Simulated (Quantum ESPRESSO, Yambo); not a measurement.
# Quasiparticle gap of Mg2Si (Fm-3m) in Yambo, part 2 of 3

How does a plane-wave GW calculation on Mg2Si (Fm-3m) run from the first input to the gap?

Quantum ESPRESSO 7.5 and Yambo 5.3.0; PBE and many-body steps on it, plane waves. Known limits of the many-body steps: not at the basis limit; coarse k mesh.

So far. Step 2 (Ground state): The gap is indirect, with the least direct gap 1.66 eV higher. Step 3 (Bands along the symmetry lines): The gap is 0.203 eV, as in the run before at this level.

### 4. Empty states on the mesh, 4×4×4 mesh, 106 bands

Level of this step: DFT, PBE, plane waves, norm-conserving pseudopotentials (Quantum ESPRESSO).

The sums over transitions need many empty states on a uniform mesh; this step solves for them.

Input file pw.in:

```
&control
  calculation = 'nscf'
  prefix = 'x'
  outdir = 'o'
  pseudo_dir = 'pseudo'
/
&system
  ibrav = 0
  nat = 3
  ntyp = 2
  ecutwfc = 76.0
  nbnd = 106
  force_symmorphic = .true.
/
&electrons
  conv_thr = 1e-9
  electron_maxstep = 80
  diago_full_acc = .true.
  diago_thr_init = 5e-6
/
ATOMIC_SPECIES
  Mg 24.305 Mg.upf
  Si 28.085 Si.upf
CELL_PARAMETERS angstrom
  -0.0000000000 3.1750000000 3.1750000000
  3.1750000000 -0.0000000000 3.1750000000
  3.1750000000 3.1750000000 -0.0000000000
ATOMIC_POSITIONS crystal
  Mg 0.2500000000 0.2500000000 0.2500000000
  Mg 0.7500000000 0.7500000000 0.7500000000
  Si 0.0000000000 0.0000000000 0.0000000000
K_POINTS automatic
  4 4 4 0 0 0
```

Started as:

```console
$ OMP_NUM_THREADS=1 mpirun -n 8 pw.x -nk 4 -in pw.in > pw.out
```

What it wrote:

```text
[banner, memory and clock lines left out]
Program PWSCF v.7.5 starts

     Atomic positions and unit cell read from directory:
     o/x.save/

     Message from routine setup:
     using ibrav=0 with symmetry is DISCOURAGED, use correct ibrav instead

     bravais-lattice index     =            0
     lattice parameter (alat)  =       8.4851  a.u.
     unit-cell volume          =     431.9742 (a.u.)^3
     number of atoms/cell      =            3
     number of atomic types    =            2
     number of electrons       =        24.00
     number of Kohn-Sham states=          106
     kinetic-energy cutoff     =      76.0000  Ry
     charge density cutoff     =     304.0000  Ry
     Exchange-correlation= PBE
                           (   1   4   3   4   0   0   0)

     celldm(1)=   8.485112  celldm(2)=   0.000000  celldm(3)=   0.000000
     celldm(4)=   0.000000  celldm(5)=   0.000000  celldm(6)=   0.000000

     crystal axes: (cart. coord. in units of alat)
               a(1) = (  -0.000000   0.707107   0.707107 )
               a(2) = (   0.707107  -0.000000   0.707107 )
               a(3) = (   0.707107   0.707107  -0.000000 )

     reciprocal axes: (cart. coord. in units 2 pi/alat)
               b(1) = ( -0.707107  0.707107  0.707107 )
               b(2) = (  0.707107 -0.707107  0.707107 )
               b(3) = (  0.707107  0.707107 -0.707107 )
     Pseudo is Norm-conserving, Zval = 10.0
     Generated using ONCVPSP code by D. R. Hamann
     Using radial grid of 1510 points,  4 beta functions with:
     Pseudo is Norm-conserving + core correction, Zval =  4.0
     Generated using ONCVPSP code by D. R. Hamann
     Using radial grid of 1510 points,  6 beta functions with:
     Mg               10.00    24.30500     Mg( 1.00)
     Si                4.00    28.08500     Si( 1.00)

     48 Sym. Ops., with inversion, found

   Cartesian axes

     site n.     atom                  positions (alat units)
         1        Mg     tau(   1) = (   0.3535534   0.3535534   0.3535534  )
         2        Mg     tau(   2) = (   1.0606602   1.0606602   1.0606602  )
         3        Si     tau(   3) = (   0.0000000   0.0000000   0.0000000  )

     number of k points=     8
                       cart. coord. in units 2pi/alat
        k(    1) = (   0.0000000   0.0000000   0.0000000), wk =   0.0312500
        k(    2) = (   0.1767767   0.1767767  -0.1767767), wk =   0.2500000
        k(    3) = (  -0.3535534  -0.3535534   0.3535534), wk =   0.1250000
[...]
k(    7) = (  -0.7071068   0.0000000   0.0000000), wk =   0.0937500
        k(    8) = (  -0.7071068   0.3535534   0.0000000), wk =   0.1875000

     Dense  grid:    38781 G-vectors     FFT dimensions: (  48,  48,  48)

     The potential is recalculated from file :
     o/x.save/charge-density

     Starting wfcs are   14 randomized atomic wfcs +   92 random wfcs

     Band Structure Calculation

     End of band structure calculation

          k = 0.0000 0.0000 0.0000 (  4909 PWs)   bands (ev):

   -70.1138 -70.1107 -36.8900 -36.8900 -36.8900 -36.8756 -36.8756 -36.8756
    -3.2564   5.8639   5.8639   5.8639   7.7251   8.4277   8.4277   8.4277
    11.5363  11.5363  12.3402  13.1680  13.1680  13.1680  17.0719  22.8712
[...]
70.8420  70.8420

          k = 0.1768 0.1768-0.1768 (  4822 PWs)   bands (ev):

[...]
70.9570  72.1438

          k =-0.3536-0.3536 0.3536 (  4850 PWs)   bands (ev):

[...]
62.6214  63.4409  64.6307  64.6307  66.3422  66.3422  66.8652  66.9071
    67.2555  67.2555  68.8180  68.8180  68.9489  69.5212  69.5212  71.3070
    72.4352  73.2392

          k = 0.3536 0.0000 0.0000 (  4833 PWs)   bands (ev):

     [... further k-points ...]

     highest occupied, lowest unoccupied level (ev):     5.8639    6.0666

     XML data file, pseudopotentials, collected wavefunctions
```

Elapsed: 4 s, on 8 MPI ranks of Arm Neoverse V2, shared host; peak memory 0.54 GiB.

Numbers from this step:

```yaml
gap: 0.2027 eV
k_of_the_valence_top: 0, 0, 0
k_of_the_conduction_bottom: 0, -0.5, -0.5
least_direct_gap: 1.861 eV
k_points_computed: 8
lowest_point_of_the_top_converged_band_above_the_valence_top: 63.9215 eV
```

On this mesh the gap is 0.203 eV.

### 5. Conversion and set-up

This step: Yambo 5.3.0; conversion and set-up on PBE, plane waves, norm-conserving pseudopotentials.

The states are converted to the many-body program's format and the q mesh is built.

Started as:

```console
$ (cd o/x.save; p2y > p2y.log; mv SAVE ../..); yambo > setup.log
```

What it wrote:

```text
 Yambo, version 5.3.0

 [02] CORE Variables Setup
 =========================

  [02.01] Unit cells
  ==================

  Cell kind             :  FCC
  Atoms in the cell     :  Mg  Si
  number of Mg atoms    :  2
  number of Si atoms    :  1

  List of atomic masses
  Mass of Mg    :  24.30500
  Mass of Si    :  28.08500

  List of atomic coordinates    : [cc]
  Mg1       :  2.999940  2.999940  2.999940  order 1
  Mg2       :  8.999821  8.999821  8.999821  order 2
  Si1       :  0.000000  0.000000  0.000000  order 3

  Alat factors          :  5.999880  5.999880  5.999880 [a.u.]
  Direct lattice volume :  431.9742 [a.u.]
  Direct lattice vectors:  A[ 1 ]  A[ 2 ]  A[ 3 ]
   A[ 1 ]: -0.000000  1.000000  1.000000  [iru]
  -0.000000  5.999880  5.999880  [cc]
   A[ 2 ]:  1.000000 -0.000000  1.000000  [iru]
   5.999880 -0.000000  5.999880  [cc]
   A[ 3 ]:  1.000000  1.000000 -0.000000  [iru]
   5.999880  5.999880 -0.000000  [cc]

  Recip. lattice volume :  0.574225 [a.u.]
  Recip. lattice vectors:  B[ 1 ]  B[ 2 ]  B[ 3 ]
   B[ 1 ]: -0.500000  0.500000  0.500000  [iku]
  -0.523609  0.523609  0.523609  [cc]
   B[ 2 ]:  0.500000 -0.500000  0.500000  [iku]
   0.523609 -0.523609  0.523609  [cc]
   B[ 3 ]:  0.500000  0.500000 -0.500000  [iku]
   0.523609  0.523609 -0.523609  [cc]

  [02.02] Symmetries
  ==================

  Inversion symmetry    : yes
  Spatial inversion     : yes
  Inversion index       :  25
  K-space Time-reversal : no
  Magnetic symmetries   : no
  Group table correct   : yes
  Symmetries units      :  [cc]

   [S  1]:   1.0000     -0.75167E-17 -0.75167E-17 -0.75167E-17   1.0000      0.75167E-17  0.75167E-17  0.75167E-17   1.0000
   [S  2]:  -1.0000      0.75167E-17 -0.75167E-17  0.75167E-17  -1.0000      0.75167E-17 -0.75167E-17 -0.75167E-17   1.0000
   [S  3]:  -1.0000     -0.75167E-17  0.75167E-17  0.75167E-17   1.0000     -0.75167E-17 -0.75167E-17  0.75167E-17  -1.0000
[...]
[... 36 further rows ...]
   [S 47]: -0.75167E-17   1.0000      0.75167E-17  0.75167E-17 -0.75167E-17  -1.0000       1.0000      0.75167E-17 -0.75167E-17
   [S 48]: -0.75167E-17  -1.0000     -0.75167E-17  0.75167E-17  0.75167E-17   1.0000       1.0000     -0.75167E-17  0.75167E-17

  [02.03] Reciprocal space
  ========================

  nG shells         :   373
  nG charge         :   38781
  nG WFs            :   5795
  nC WFs            :   4909
  G-vecs. in first 37 shells:  [ Number ]
     1    9   15   27   51   59   65   89  113
    137   169   181   229   259   283   307   331   339
    387   411   459   531   537   561   609   645   701
[...]
1139
  ...
  Shell energy in first 37 shells:  [ mHa ]
[...]
6991.25      7128.33      7676.66      8087.91      8773.33      9184.58      9321.66      9870.00      10281.2
[...]
BZ  K-points                                      :   64

  K/Q-points units:
  rlu = crystal or reduced units; cc = cartesian coordinates; iku = interal k-units

  K [1]          [rlu]:  0.000000  0.000000  0.000000
         WF components:   4909
  K [2]          [rlu]: -0.54531E-17 -0.54531E-17  0.25000
         WF components:   4822
  K [3]          [rlu]:  0.10906E-16  0.10906E-16 -0.50000
         WF components:   4850
  K [4]          [rlu]:  0.74882E-17  0.25000      0.25000
         WF components:   4833
  K [5]          [rlu]:  0.13856E-16  0.25000     -0.50000
         WF components:   4839
  [... 2 further k-points ...]
  K [8]          [rlu]:  0.250000 -0.500000 -0.250000
         WF components:   4788

  [02.05] Energies & Occupations
  ==============================

  [X] === General ===
  [X] Electronic Temperature                        :  0.000000  0.000000 [eV K]
  [X] Bosonic    Temperature                        :  0.000000  0.000000 [eV K]
  [X] Finite Temperature mode                       : no
  [X] El. density                                   :  0.37493E+24 [cm-3]
  [X] Fermi Level                                   :  5.863858 [eV]

  [X] === Gaps and Widths ===
  [X] Conduction Band Min                           :  0.202745 [eV]
  [X] Valence Band Max                              :  0.000000 [eV]
  [X] Filled Bands                                  :  12
  [X] Empty Bands                                   :   13  106
  [X] Direct Gap                                    :  1.861212 [eV]
  [X] Direct Gap localized at k                     :  1
  [X] Indirect Gap                                  :  0.202745 [eV]
  [X] Indirect Gap between kpts                     :   1   7
  [X] Last valence band width                       :  2.659366 [eV]
  [X] 1st conduction band width                     :  2.470837 [eV]

  E @ K [1]:  [eV]
  -75.97768 -75.97459 -42.75387 -42.75387 -42.75387 -42.73945 -42.73945 -42.73945
   -9.12023    -0.210529E-8 -0.181192E-8   0.00000      1.86121      2.56383      2.56383      2.56383
    5.67245   5.67245   6.47638   7.30411   7.30411   7.30411  11.20807  17.00730
  occ @ K [1]
[...]
E @ K [2]:  [eV]
[...]
occ @ K [2]
[...]
E @ K [3]:  [eV]
[...]
occ @ K [3]
[...]
E @ K [4]:  [eV]
[...]
occ @ K [4]
[...]
E @ K [5]:  [eV]
[...]
occ @ K [5]
[...]
[... 2 further k-points ...]
  E @ K [8]:  [eV]
[...]
occ @ K [8]
[...]
2.000000  2.000000  2.000000  2.000000  0.000000  0.000000  0.000000  0.000000
   0.000000  0.000000  0.000000  0.000000  0.000000  0.000000  0.000000  0.000000

 [03] Transferred momenta grid and indexing
 ==========================================

 IBZ Q-points                                      :   8
 BZ  Q-points                                      :   64

 K/Q-points units:
 rlu = crystal or reduced units; cc = cartesian coordinates; iku = interal k-units

 Q [1]          [rlu]:  0.000000  0.000000  0.000000
 Q [2]          [rlu]: -0.54531E-17 -0.54531E-17  0.25000
 Q [3]          [rlu]:  0.10906E-16  0.10906E-16 -0.50000
[...]
Q [7]          [rlu]: -0.14976E-16 -0.50000     -0.50000
 Q [8]          [rlu]:  0.250000 -0.500000 -0.250000

  [03.01] X indexes
  =================

   [03.01.01] Sigma indexes
   ========================

 [06] Game Over & Game summary
```

Hardware: 1 MPI rank.

[end of part 2 of 3]

[Paths, hosts, dates, memory and timing lines, banners, echoed tables and standing remarks are left out of the program output.]

[Logs are printed without paths, hosts, clocks, repeated set-up lines and the standing remarks that a program may print on its own settings, such as how far it seeks lower states.]

[Runs of the session that timed out or met a known fault of the program may be left out.]

[Hosts, paths, dates, database ids (printed as entryN), source tags and the programs' standing remarks are cut or masked in the printed files.]
